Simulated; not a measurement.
**Ba_Sr (0) in a 56-atom cell of SrAl2S4 (Cccm)**

One charge state (0) of a substitutional impurity in SrAl2S4 (Cccm), run in a cell of 56 host atoms with 1 Sr taken out and 1 Ba put in.

Program: an electronic-structure code. Level of theory: plane-wave PAW DFT, PBEsol; relaxation and single points of a defect supercell. Results are calculated unless marked as measured.

## (1) The starting structure

The cell holds 56 atoms: 7 Sr, 1 Ba, 16 Al and 32 S. Its edges and angles: a = 14.695 Å, b = 11.978 Å, c = 11.937 Å, α = 75.8°, β = 52.2°, γ = 52.0°. It derives from SrAl2S4 (space group Cccm). Nearest the centre at fractional (0.875, 0.375, 0.125): Ba3 at 0.00 Å, S38 at 3.07 Å, S35 at 3.07 Å, S27 at 3.07 Å, S31 at 3.07 Å, S45 at 3.11 Å, S44 at 3.11 Å, S43 at 3.11 Å.

Screening for the image-charge correction: ε∞ = (5.15, 4.65, 4.64), ε0 = (9.32, 8.46, 7.92), computed on the host (DFPT, PBEsol).

The cell's shortest repeat is 11.8 Å.

## (2) Geometry, PBEsol

The atoms start from small random displacements, which break the site symmetry. Forces are taken at the zone centre alone.

File q0.relax/input.yaml:

```yaml
crystal:
  lattice:
    - [0.0, 10.36681651, 10.41477529]
    - [5.9170856, 0.0, 10.41477529]
    - [5.9170856, 10.36681651, 0.0]
  atoms:
    - { symbol: Sr, position: [0.375, 0.875, 0.125] }
    - { symbol: Sr, position: [0.375, 0.875, 0.625] }
    - { symbol: Sr, position: [0.875, 0.375, 0.125] }
    - { symbol: Sr, position: [0.875, 0.375, 0.625] }
    - { symbol: Sr, position: [0.125, 0.625, 0.375] }
    - { symbol: Sr, position: [0.125, 0.625, 0.875] }
    - { symbol: Sr, position: [0.625, 0.125, 0.375] }
    - { symbol: Sr, position: [0.625, 0.125, 0.875] }
    - { symbol: Al, position: [0.11860937, 0.88139063, 0.11981371] }
    - { symbol: Al, position: [0.11860937, 0.88139063, 0.61981371] }
    - { symbol: Al, position: [0.61860937, 0.38139063, 0.11981371] }
    - { symbol: Al, position: [0.61860937, 0.38139063, 0.61981371] }
    - { symbol: Al, position: [0.38139063, 0.61860937, 0.38018629] }
    - { symbol: Al, position: [0.38139063, 0.61860937, 0.88018629] }
    - { symbol: Al, position: [0.88139063, 0.11860937, 0.38018629] }
    - { symbol: Al, position: [0.88139063, 0.11860937, 0.88018629] }
    - { symbol: Al, position: [0.36981371, 0.13018629, 0.36860937] }
    - { symbol: Al, position: [0.36981371, 0.13018629, 0.86860937] }
    - { symbol: Al, position: [0.86981371, 0.63018629, 0.36860937] }
    - { symbol: Al, position: [0.86981371, 0.63018629, 0.86860937] }
    - { symbol: Al, position: [0.13018629, 0.36981371, 0.13139063] }
    - { symbol: Al, position: [0.13018629, 0.36981371, 0.63139063] }
    - { symbol: Al, position: [0.63018629, 0.86981371, 0.13139063] }
    - { symbol: Al, position: [0.63018629, 0.86981371, 0.63139063] }
    - { symbol: S, position: [0.32363617, 0.67636383, 0.09106716] }
    - { symbol: S, position: [0.32363617, 0.67636383, 0.59106716] }
    - { symbol: S, position: [0.82363617, 0.17636383, 0.09106716] }
    - { symbol: S, position: [0.82363617, 0.17636383, 0.59106716] }
    - { symbol: S, position: [0.17636383, 0.82363617, 0.40893284] }
    - { symbol: S, position: [0.17636383, 0.82363617, 0.90893284] }
    - { symbol: S, position: [0.67636383, 0.32363617, 0.40893284] }
    - { symbol: S, position: [0.67636383, 0.32363617, 0.90893284] }
    - { symbol: S, position: [0.34106716, 0.15893284, 0.07363617] }
    - { symbol: S, position: [0.34106716, 0.15893284, 0.57363617] }
    - { symbol: S, position: [0.84106716, 0.65893284, 0.07363617] }
    - { symbol: S, position: [0.84106716, 0.65893284, 0.57363617] }
    - { symbol: S, position: [0.15893284, 0.34106716, 0.42636383] }
    - { symbol: S, position: [0.15893284, 0.34106716, 0.92636383] }
    - { symbol: S, position: [0.65893284, 0.84106716, 0.42636383] }
    - { symbol: S, position: [0.65893284, 0.84106716, 0.92636383] }
    - { symbol: S, position: [0.41743095, 0.91743095, 0.33256905] }
    - { symbol: S, position: [0.41743095, 0.91743095, 0.83256905] }
    - { symbol: S, position: [0.91743095, 0.41743095, 0.33256905] }
    - { symbol: S, position: [0.91743095, 0.41743095, 0.83256905] }
    - { symbol: S, position: [0.08256905, 0.08256905, 0.16743095] }
    - { symbol: S, position: [0.08256905, 0.08256905, 0.66743095] }
    - { symbol: S, position: [0.58256905, 0.58256905, 0.16743095] }
    - { symbol: S, position: [0.58256905, 0.58256905, 0.66743095] }
    - { symbol: S, position: [0.08256905, 0.58256905, 0.16743095] }
    - { symbol: S, position: [0.08256905, 0.58256905, 0.66743095] }
    - { symbol: S, position: [0.58256905, 0.08256905, 0.16743095] }
    - { symbol: S, position: [0.58256905, 0.08256905, 0.66743095] }
    - { symbol: S, position: [0.41743095, 0.41743095, 0.33256905] }
    - { symbol: S, position: [0.41743095, 0.41743095, 0.83256905] }
    - { symbol: S, position: [0.91743095, 0.91743095, 0.33256905] }
    - { symbol: S, position: [0.91743095, 0.91743095, 0.83256905] }
  supercell: [1, 1, 1]
  defects: [{ substitution: { at: 2, symbol: Ba } }]
basis:
  ecutwfc: 420
  xc_grid: 2
hamiltonian:
  xc: pbesol
kpoints:
  mp_grid: { grid: [1, 1, 1] }
scf:
  occupations: { method: fixed }
  max_iter: 60
output:
  forces: true
  charged_corrections: { epsilon: [5.15, 4.65, 4.64], static_epsilon: [9.32, 8.46, 7.92] }
relax:
  f_tol: 0.02
  max_steps: 80
  random_displacement: { seed: 7628 }
checkpoint:
  write: "../q0.relax.run"
  compress: false
  write_wavefunctions: true
  write_every: 100000
```

Launch:

```console
> dft run input.yaml --threads 4 --pin off --max-ram 6594MiB --backend cpu --events-out ev --progress --plain --runs-dir out
```

Numbers of over 12 decimals in the logs are rounded to 6 here.

Log:

```text
[... repeated set-up lines and file paths are left out, and long positions are rounded to six places ...]
Engine: dft, aarch64-unknown-linux-gnu
Pseudopotentials: kind: paw
Pseudopotential: Sr, paw, valence charge 10, recommended cutoff 420 eV (normal), Sr.paw
Pseudopotential: Ba, paw, valence charge 10, recommended cutoff 420 eV (normal), Ba.paw
Pseudopotential: Al, paw, valence charge 3, recommended cutoff 420 eV (normal), Al.paw
Pseudopotential: S, paw, valence charge 6, recommended cutoff 420 eV (normal), S.paw
Functional definition: PBEsol
  exchange = pbesol_x
  correlation = pbesol_c
Crystal: 56 atoms, lattice volume = 1277.713 Å³
Basis set: ecut = 420 eV, 24919 PW (Γ), exchange–correlation on 200×162×160 points (8 copies of the dense FFT grid, shifted against one another)
Bands: 216, of which v1, the nominal top of the filled ones, is band 160 counted from 1 (159 counted from 0)
Symmetry: 1 space group operations
k-points: 1
Non-local potential: Sr, projectors of the file, l = 0: 3, l = 1: 2, l = 2: 2
Non-local potential: Ba, projectors of the file, l = 0: 3, l = 1: 2, l = 2: 2, l = 3: 2
Non-local potential: Al, projectors of the file, l = 0: 2, l = 1: 2, l = 2: 1
Non-local potential: S, projectors of the file, l = 0: 2, l = 1: 2, l = 2: 2
PAW form: soft (Blöchl's): semilocal exchange-correlation on the pseudo side does not see the compensation charge
PAW frozen core: Sr, regenerated for the run's functional, and the local potential with it (the file was generated under x = pbe(κ = 0.804, μ = 0.219515), c = pbe(β = 0.066725))
PAW frozen core: Ba, regenerated for the run's functional, and the local potential with it (the file was generated under x = pbe(κ = 0.804, μ = 0.219515), c = pbe(β = 0.066725))
PAW frozen core: Al, regenerated for the run's functional, and the local potential with it (the file was generated under x = pbe(κ = 0.804, μ = 0.219515), c = pbe(β = 0.066725))
PAW frozen core: S, regenerated for the run's functional, and the local potential with it (the file was generated under x = pbe(κ = 0.804, μ = 0.219515), c = pbe(β = 0.066725))
PAW one-centre angular grid: Sr, 110 points (default); XC on 64 Gauss nodes
PAW one-centre angular grid: Ba, 194 points (default); XC on 64 Gauss nodes
PAW one-centre angular grid: Al, 110 points (default); XC on 64 Gauss nodes
PAW one-centre angular grid: S, 110 points (default); XC on 64 Gauss nodes
Initial density: superposition of atomic densities (neutral atoms: chi_scale 0, normalization atom), corrected by the library's trained network
Initial wavefunctions: pseudopotential atomic-orbital guess
Functional: x = pbesol(κ = 0.804, μ = 0.123457), c = pbesol(β = 0.046)
SCF iter   1: F=—  HF=-67098.893097 eV  |F-HF|=—  |Δ(HF+E_count)|=         —  Δρ=3.51e-3  dr2=2.47e-1  ethr=1.77e-3  ⟨swp⟩=8.0  Hψ=975  notcnv=0  defer=52
preconditioner: auto → Resta (q_TF=auto, 2.166 Å⁻¹)  ε∞=3.5  [insulator: Δε(μ)=3.630 eV  Ē_g=11.471 eV  n_scr=192 (ndim 8)  ℏωp=18.1 eV  f_vac=0.036  ε∞_Penn≈3.5]
SCF iter   2: F=—  HF=-67098.836572 eV  |F-HF|=—  |Δ(HF+E_count)|=   5.65e-2  Δρ=1.47e-3  dr2=4.02e-2  ethr=7.72e-5  ⟨swp⟩=4.0  Hψ=324  notcnv=0  defer=54
SCF iter   3: F=—  HF=-67098.831637 eV  |F-HF|=—  |Δ(HF+E_count)|=   4.93e-3  Δρ=3.60e-4  dr2=1.50e-3  ethr=1.26e-5  ⟨swp⟩=4.0  Hψ=279  notcnv=0  defer=54
SCF iter   4: F=—  HF=-67098.833277 eV  |F-HF|=—  |Δ(HF+E_count)|=   1.64e-3  Δρ=6.40e-5  dr2=5.90e-5  ethr=4.67e-7  ⟨swp⟩=3.0  Hψ=349  notcnv=0  defer=54
iter 5 did not close the SCF: its close was put off for the readings that it lacked (scf_convergence_deferred on its scf_iter line)
SCF iter   5: F=-67098.833309 eV  HF=-67098.833309 eV  |F-HF|=8.24e-8  |Δ(HF+E_count)|=   3.20e-5  Δρ=1.63e-5  dr2=6.15e-6  ethr=1.84e-8  ⟨swp⟩=2.0  Hψ=317  notcnv=0  defer=54
SCF iter   6: F=-67098.833312 eV  HF=-67098.833312 eV  |F-HF|=4.41e-7  |Δ(HF+E_count)|=   2.47e-6  Δρ=5.21e-6  dr2=7.63e-7  ethr=1.92e-9  ⟨swp⟩=2.0  Hψ=641  notcnv=0
SCF 1 converged in 6 iterations: F = -67098.833312 eV  dr2 = 7.63e-7
  greatest PAW one-centre occupation: 0.986 electrons in one spin orbital (limit 2), on the Sr atom at site 6 (counted from 0), in its partial waves of l = 0
relax step   1: F+E_penalty+E_count = -67098.83331240 eV  Δ(F+E_penalty+E_count) = +0.000e0 eV  max|allowed force component| = 1.716e0 eV/Å  Δτ_max = 0.0000 Å  (6 SCF iters, dr2 threshold 1.00e-5 eV, accepted)
[... the SCF cycles and remarks between the steps are left out from here to the last step ...]
relax step   2: F+E_penalty+E_count = -67099.73385353 eV  Δ(F+E_penalty+E_count) = -9.005e-1 eV  max|allowed force component| = 5.900e-1 eV/Å  Δτ_max = 0.1915 Å  (6 SCF iters, dr2 threshold 1.00e-4 eV, accepted)
relax step   3: F+E_penalty+E_count = -67100.02910107 eV  Δ(F+E_penalty+E_count) = -2.952e-1 eV  max|allowed force component| = 1.091e-1 eV/Å  Δτ_max = 0.0994 Å  (5 SCF iters, dr2 threshold 2.18e-5 eV, accepted)
relax step   4: F+E_penalty+E_count = -67100.04676681 eV  Δ(F+E_penalty+E_count) = -1.767e-2 eV  max|allowed force component| = 1.762e-2 eV/Å  Δτ_max = 0.0323 Å  (6 SCF iters, dr2 threshold 7.44e-7 eV, accepted)
iter 1 solved again at ethr=3.74e-11 eV; its pass at ethr=3.10e-3 eV (dr2=1.20e-7 eV) is discarded
SCF iter   1: F=—  HF=-67100.046801 eV  |F-HF|=—  |Δ(HF+E_count)|=         —  Δρ=2.17e-6  dr2=1.20e-7  ethr=3.74e-11  ⟨swp⟩=1.0  Hψ=498  notcnv=0  defer=51
SCF iter   2: F=-67100.046767 eV  HF=-67100.046767 eV  |F-HF|=5.27e-8  |Δ(HF+E_count)|=   3.46e-5  Δρ=1.18e-6  dr2=3.40e-8  ethr=3.13e-11  ⟨swp⟩=2.0  Hψ=668  notcnv=0
SCF 5 converged in 2 iterations: F = -67100.046767 eV  dr2 = 3.40e-8
relax step   5: F+E_penalty+E_count = -67100.04676685 eV  Δ(F+E_penalty+E_count) = -4.302e-8 eV  max|allowed force component| = 1.761e-2 eV/Å  Δτ_max = 0.0000 Å  (2 SCF iters, accepted)
NSCF: frozen V_eff on 1 k-points
the band table was solved once a step of the walk had ended and its energy, with any forces and stress, was formed, with the checks that follow a solve (1176 applications of the Hamiltonian). They found nothing against the state; [...]
SCF converged after 2 iterations
Free energy (F): -67100.046767 eV
Harris-Foulkes:  -67100.046767 eV  (|F-HF|=5.27e-8)
Internal energy: -67100.046767 eV  (E = F + TS)
E sigma→0 (E₀):  -67100.046767 eV
Fermi energy:    4.499414 eV
--- Per-component energies (eV) ---
  E_band       = -912.414162
  E_kinetic    = 5714.147667
  E_local      = -9866.266362  (includes V_loc(G=0)·N_el)
  E_nonlocal   = 2557.555055
  E_hartree    = 2895.394645
  E_xc         = -5099.610366
  E_vxc        = -4560.902326  (∫ρ·V_xc dr)
  E_paw        = -49623.712775  (= ΣΔE_a)
  E_vpaw       = -547.738099  (= ΣTr[D̂ρ^β])
  E_aug_tail   = -0.000000  (compensation charges beyond the density's cutoff)
  E_ewald      = -13680.935099
  E_core_change = 3.380467  (= ΣΔE_core)
  E_smearing   = -0.000000  (= −TS)
  E_closure    = 0.000000  (closes the sum)
  Σ components = -67100.046767   (vs F -67100.046767, Δ=0.00e0)
--- Forces (eV/Å), atoms counted from 1 ---
  atom   1  Sr     0.00177949     0.00392979     0.00369006
  atom   2  Sr    -0.00145758     0.00466209     0.00729471
  atom   3  Ba    -0.00164918     0.00131952     0.00662189
  [... 17 atoms left out ...]
  atom  21  Al     0.00483371     0.01087181     0.00310098
  [... 5 atoms left out ...]
  atom  27  S      0.00271264     0.00455612    -0.00134125
  [... 3 atoms left out ...]
  atom  31  S      0.00007316    -0.00356525     0.00143415
  [... 3 atoms left out ...]
  atom  35  S     -0.00637034     0.00839804    -0.00177979
  [... 2 atoms left out ...]
  atom  38  S     -0.00176369    -0.00953051    -0.00118941
  [... 4 atoms left out ...]
  atom  43  S     -0.00176587    -0.00083754    -0.00983441
  atom  44  S      0.00128719     0.00246613    -0.00357562
  atom  45  S      0.00125353    -0.00362855     0.00638312
  [... 1 atom left out ...]
  atom  47  S     -0.00102300     0.00406499     0.00128749
  [... 9 atoms left out ...]
  max |Σ_I F_I| component: 4.72e-5 eV/Å
--- Band table (eV) ---
  k-point 0: bands = ["-28.9905", "-28.9523", "-28.9514", "-28.9441", [... 208 left out ...] "10.7481", "10.7636", "10.7803", "10.7835"]
--- Relaxed structure (5 steps of the walk, 5 accepted, 0 SCFs on fresh bases) ---
  F+E_penalty+E_count = -67100.04676685 eV   max|allowed force component| = 1.761e-2 eV/Å
  atoms:
    - { symbol: Sr, position: [0.374804, 0.874412, 0.124692] }
    - { symbol: Sr, position: [0.374759, 0.874740, 0.624676] }
    - { symbol: Ba, position: [0.874857, 0.374677, 0.124857] }
    [... 17 atoms left out ...]
    - { symbol: Al, position: [0.133634, 0.370242, 0.129826] }
    [... 5 atoms left out ...]
    - { symbol: S, position: [0.819614, 0.172718, 0.092206] }
    [... 3 atoms left out ...]
    - { symbol: S, position: [0.672970, 0.319062, 0.414302] }
    [... 3 atoms left out ...]
    - { symbol: S, position: [0.842595, 0.664412, 0.069318] }
    [... 2 atoms left out ...]
    - { symbol: S, position: [0.164671, 0.342333, 0.922962] }
    [... 4 atoms left out ...]
    - { symbol: S, position: [0.922612, 0.415402, 0.333086] }
    - { symbol: S, position: [0.915841, 0.422015, 0.827979] }
    - { symbol: S, position: [0.083290, 0.077875, 0.172303] }
    [... 1 atom left out ...]
    - { symbol: S, position: [0.578319, 0.583112, 0.165304] }
    [... 9 atoms left out ...]
```

It took 22 s on 4 threads of Arm Neoverse V2, shared host; peak memory 1.4 GiB.

The steps of the relaxation:

| step | energy less that of the first step (eV) | largest force component (eV/Å) |
| --- | --- | --- |
| 1 | 0.0000 | 1.7164 |
| 2 | -0.9005 | 0.5900 |
| 3 | -1.1958 | 0.1091 |
| 4 | -1.2135 | 0.0176 |
| 5 | -1.2135 | 0.0176 |

The atoms that moved most (Å, from the sites as typed, ahead of the random displacement, the mean shift of all atoms taken out):

| atom | dx | dy | dz | length |
| --- | --- | --- | --- | --- |
| S31 | 0.009 | 0.024 | -0.079 | 0.083 |
| S38 | -0.008 | 0.028 | 0.077 | 0.082 |
| S35 | 0.011 | -0.025 | 0.077 | 0.081 |
| S27 | -0.011 | -0.026 | -0.076 | 0.081 |
| S43 | -0.005 | 0.063 | 0.037 | 0.073 |
| S45 | 0.005 | 0.062 | -0.038 | 0.073 |
| S47 | -0.005 | -0.062 | -0.035 | 0.071 |
| S44 | 0.004 | -0.060 | 0.035 | 0.070 |

The largest force component ends at 0.0176 eV/Å, within the tolerance of 0.02 eV/Å. The energy fell by 1.21 eV, counted from the randomly displaced start.

Neighbours of Ba3 at the end:

| atom | distance (Å) |
| --- | --- |
| S31 | 3.151 |
| S27 | 3.152 |
| S35 | 3.153 |
| S38 | 3.153 |
| S47 | 3.172 |
| S45 | 3.172 |
| S43 | 3.172 |
| S44 | 3.172 |

(Part 1 of 2 ends here.)

[Logs are printed without paths, hosts, clocks, repeated set-up lines and the standing remarks that a program may print on its own settings, such as how far it seeks lower states.]

[Hosts, paths, dates, database ids (printed as entryN), source tags and the programs' standing remarks are cut or masked in the printed files.]

[A defect's name tells the site on which it was built; relaxed atoms can leave that site.]

[For some hosts the program warned that the k-mesh of the response run may be too coarse for force constants and the static dielectric constant; such warnings are not shown here.]
